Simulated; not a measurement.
## CuCl (Nantokite): given cell or relaxed cell?

Wanted: the change of the gap of CuCl (Nantokite) on relaxing cell and ions.

Method: PBE, HSE06 and G0W0, plane waves, PAW.

This is a report of a sequence of runs, with most program output left out.

The database entry behind the starting cell differs from later determinations by our own check (0.1 to 0.3 % short, probably kX units), so it need not match the best structure at ambient conditions.

In doubt: one-shot GW on d or f shells is unsure (steps 6, 7), so the values of those runs are not to be relied on.

### 1. The starting structure

It takes space group F-43m (No. 216, cubic). Conventional cell: a = 5.406 Å, b = 5.406 Å, c = 5.406 Å, α = 90.00°, β = 90.00°, γ = 90.00°. Cu has 4 Cl at 2.34 Å nearest. Nearest to Cl lie 4 Cu at 2.34 Å. Farther neighbours and most contacts between anions are not listed.

The cell and positions come from the Crystallography Open Database and are kept as given unless a step says otherwise.

### 2. PBE bands at the given cell

The cheap functional maps the bands first; the places of the edges decide which points the dearer methods must see.

This step: DFT, PBE, plane waves, PAW; PAW set soft_1.

Input file input.yaml:

```yaml
crystal:
  lattice:
    - [0.0, 2.70285, 2.70285]
    - [2.70285, 0.0, 2.70285]
    - [2.70285, 2.70285, 0.0]
  atoms:
    - { symbol: Cu, position: [0.0, 0.0, 0.0] }
    - { symbol: Cl, position: [0.25, 0.25, 0.25] }
kpoints:
  mp_grid: { grid: [8, 8, 8] }
  band_path:
    path:
      - [[0.0, 0.0, 0.0], [-0.5, -0.5, 0.0], [-0.375, -0.375, 0.25]]
      - [[-0.375, 0.0, 0.375], [0.0, 0.0, 0.0], [0.0, 0.0, 0.5], [-0.5, -0.25, 0.25], [-0.5, -0.5, 0.0]]
    npoints: 10
hamiltonian:
  xc: pbe
  pseudopotentials: { kind: paw, paw: { folder: soft_1 } }
scf:
  occupations: { method: fermi_dirac, width: 0.02 }
  n_extra_bands: 4
output:
  eigenvalues: true
  write_density: true
  write_potential: true
  elf: true
  volumetric_format: npy
```

On the command line:

```bash
$ dft run input.yaml --threads 3 --pin off --max-ram 92160MiB --backend cuda --events-out ev --progress --plain --runs-dir out --devices 1 --max-vram 13GiB
```

Elapsed: 5.5 s, on 1 × NVIDIA H100 80GB HBM3 (shared by 6 runs) with 3 threads of AMD EPYC 7R13 (Zen 3), shared host; peak memory 0.9 GiB; 3 s of CPU time.

This step gave:

```yaml
filled_bands: 13
gap: 0.5417 eV
valence_top_at: Γ
conduction_bottom_at: Γ
least_direct_gap: 0.5417 eV
```

The gap is direct, at Γ.

### 3. The relaxed cell

Cell and ions were relaxed with PBE; that run is not shown. It left this cell:

Symmetry: F-43m, No. 216, cubic system. Conventional cell: a = 5.423 Å, b = 5.423 Å, c = 5.423 Å, α = 90.00°, β = 90.00°, γ = 90.00°. Cu has 4 Cl at 2.35 Å nearest. Cl has 4 Cu at 2.35 Å nearest. Farther neighbours and most contacts between anions are not listed.

### 4. PBE at the relaxed cell

Changes to input.yaml since step 2:

```diff
@@ -2,5 +2,5 @@
   lattice:
-    - [0.0, 2.70285, 2.70285]
-    - [2.70285, 0.0, 2.70285]
-    - [2.70285, 2.70285, 0.0]
+    - [0.0, 2.7116253569, 2.7116253569]
+    - [2.7116253569, 0.0, 2.7116253569]
+    - [2.7116253569, 2.7116253569, 0.0]
   atoms:
```

Wall time 12 s (1 × NVIDIA H100 80GB HBM3 (shared by 6 runs) with 3 threads); peak memory 0.91 GiB.

Numbers from this step:

| Quantity | Value |
| --- | --- |
| gap | 0.5240 eV |
| valence top at | Γ |
| conduction bottom at | Γ |
| least direct gap | 0.5240 eV |

The gap is direct, at Γ.

### 5. HSE06 at the relaxed cell

HSE06 mixes in a quarter of exact exchange at short range. Exchange couples all pairs of k points, which makes a full band path dear, so levels are read on the mesh and at chosen points.

This step: DFT, HSE06, plane waves, PAW; PAW set soft_1.

Input file input.yaml:

```yaml
crystal:
  lattice:
    - [0.0, 2.7116253569, 2.7116253569]
    - [2.7116253569, 0.0, 2.7116253569]
    - [2.7116253569, 2.7116253569, 0.0]
  atoms:
    - { symbol: Cu, position: [0.0, 0.0, 0.0] }
    - { symbol: Cl, position: [0.25, 0.25, 0.25] }
kpoints:
  mp_grid: { grid: [6, 6, 6] }
  band_path:
    path:
      - [0.0, 0.0, 0.0]
      - [-0.5, -0.5, 0.0]
      - [-0.375, -0.375, 0.25]
      - [-0.375, 0.0, 0.375]
      - [0.0, 0.0, 0.5]
      - [-0.5, -0.25, 0.25]
    npoints: 1
hamiltonian:
  xc: hse06
  pseudopotentials: { kind: paw, paw: { folder: soft_1 } }
scf:
  occupations: { method: fixed }
  n_extra_bands: 4
output:
  eigenvalues: true
```

The job ended after 31 s (1 × NVIDIA H100 80GB HBM3 (shared by 6 runs) with 3 threads; peak memory 1.1 GiB).

Numbers from this step:

```
gap                  : 2.351 eV
valence top at       : Γ
conduction bottom at : Γ
least direct gap     : 2.351 eV
```

The gap stands +1.83 eV against PBE.

### 6. G0W0 at the relaxed cell

G0W0 replaces the xc potential by the self-energy, built once from these orbitals. Only a window of levels is corrected, while the sums run over the empty bands that the input names. This step takes PAW set soft_1 files.

This step: G0W0 on PBE, plane waves, PAW; PAW set soft_1.

Input file input.yaml:

```yaml
crystal:
  lattice:
    - [0.0, 2.7116253569, 2.7116253569]
    - [2.7116253569, 0.0, 2.7116253569]
    - [2.7116253569, 2.7116253569, 0.0]
  atoms:
    - { symbol: Cu, position: [0.0, 0.0, 0.0] }
    - { symbol: Cl, position: [0.25, 0.25, 0.25] }
kpoints:
  mp_grid: { grid: [6, 6, 6] }
hamiltonian:
  xc: pbe
  pseudopotentials: { kind: paw, paw: { folder: soft_1 } }
scf:
  occupations: { method: fixed }
gw:
  n_empty_bands: 119
  ecut_chi: 120
  qp_bands: [v2, c2]
  qp_kpoints: band_edges
  screening: { model: contour_deformation }
```

The job ended after 21 s (1 × NVIDIA H100 80GB HBM3 (shared by 6 runs) with 3 threads; peak memory 1.1 GiB).

This step gave:

| Item | Value |
| --- | --- |
| bands summed | 132 |
| RPA ε∞ on this mesh (eigenvalues) | 7.347, 7.347, 7.347 |
| plane waves in the screening matrix | 113 |
| G0W0 gap on the mesh | 1.647 eV |
| k of the valence top | 0, 0, 0 |
| k of the conduction bottom | 0, 0, 0 |
| starting gap on the mesh | 0.5232 eV |
| least direct G0W0 gap on the computed points | 1.647 eV |

The gap on the mesh goes from 0.52 eV to 1.65 eV, a correction of +1.12 eV. The program marks an edge row as in doubt. Between the two edge states, bare exchange in place of the xc potential would open the gap by 12.12 eV, and correlation takes back 11.00 eV.

### 7. G0W0 at the given cell

input.yaml, the sections that differ from step 6:

```yaml
crystal:
  lattice:
    - [0.0, 2.70285, 2.70285]
    - [2.70285, 0.0, 2.70285]
    - [2.70285, 2.70285, 0.0]
  atoms:
    - { symbol: Cu, position: [0.0, 0.0, 0.0] }
    - { symbol: Cl, position: [0.25, 0.25, 0.25] }
gw:
  n_empty_bands: 117
  ecut_chi: 120
  qp_bands: [v2, c2]
  qp_kpoints: band_edges
  screening: { model: contour_deformation }
# kpoints, hamiltonian, scf: as in step 6
```

The job ended after 18 s (1 × NVIDIA H100 80GB HBM3 (shared by 6 runs) with 3 threads; peak memory 1.1 GiB; 17 s of CPU time).

Numbers from this step:

- bands summed: 130
- RPA ε∞ on this mesh (eigenvalues): 7.183, 7.183, 7.183
- plane waves in the screening matrix: 113
- G0W0 gap on the mesh: 1.657 eV
- k of the valence top: 0, 0, 0
- k of the conduction bottom: 0, 0, 0
- starting gap on the mesh: 0.5408 eV
- least direct G0W0 gap on the computed points: 1.657 eV

The gap on the mesh goes from 0.54 eV to 1.66 eV, a correction of +1.12 eV. The program marks an edge row as in doubt. Between the two edge states, bare exchange in place of the xc potential would open the gap by 12.10 eV, and correlation takes back 10.98 eV.

### 8. Together

G0W0 rows are gaps on the mesh, lowered by the amount that the mesh misses the start's edges, a rough step that assumes the same correction there.

```
   level  given cell (eV)  relaxed cell (eV)  change (eV)
     PBE             0.54               0.52        −0.02
   HSE06                -               2.35            -
G0W0@PBE             1.66               1.65        −0.01
```

### 9. What came out

```yaml
volume_change: +1.0 %
pbe_given_cell: 0.54 eV
pbe_relaxed_cell: 0.52 eV
hse06_relaxed_cell: 2.35 eV
g0w0_pbe_relaxed_cell: 1.65 eV
g0w0_pbe_given_cell: 1.66 eV
known_limits: not at the basis limit; d shell near the gap, gap tends to lie low; coarse k mesh
```

In words: Relaxation changes the volume by +1.0 % and the gap by −0.02 eV (PBE) and −0.01 eV (G0W0@PBE). Bands and cutoff are finite, so the gap is not at the basis limit. The miss can reach some tenths of an eV and take either sign; the mesh is an error of its own. The 6×6×6 mesh is coarse for this cell (its supercell is 23 Å along the shortest edge). The RPA ε∞ on it, from the PBE start, is 7.18; such meshes misread the long-range screening, most where the gap is narrow. A d shell, filled or nearly so, lies near the gap. One-shot GW converges very slowly in bands there, not always from below, and on a semilocal start the gap tends to come out low; starts rich in exact exchange can overshoot instead. The program marks a band-edge row as in doubt, so the gap is less sure than its digits.

[Paths, hosts, dates, memory and timing lines, banners, echoed tables and standing remarks are left out of the program output.]

[Logs are printed without paths, hosts, clocks, repeated set-up lines and the standing remarks that a program may print on its own settings, such as how far it seeks lower states.]

[Runs of the session that timed out or met a known fault of the program may be left out.]

[Cells called generated may have been cut or substituted from an entry of the Crystallography Open Database or the Materials Project.]

[Hosts, paths, dates, database ids (printed as entryN), source tags and the programs' standing remarks are cut or masked in the printed files.]
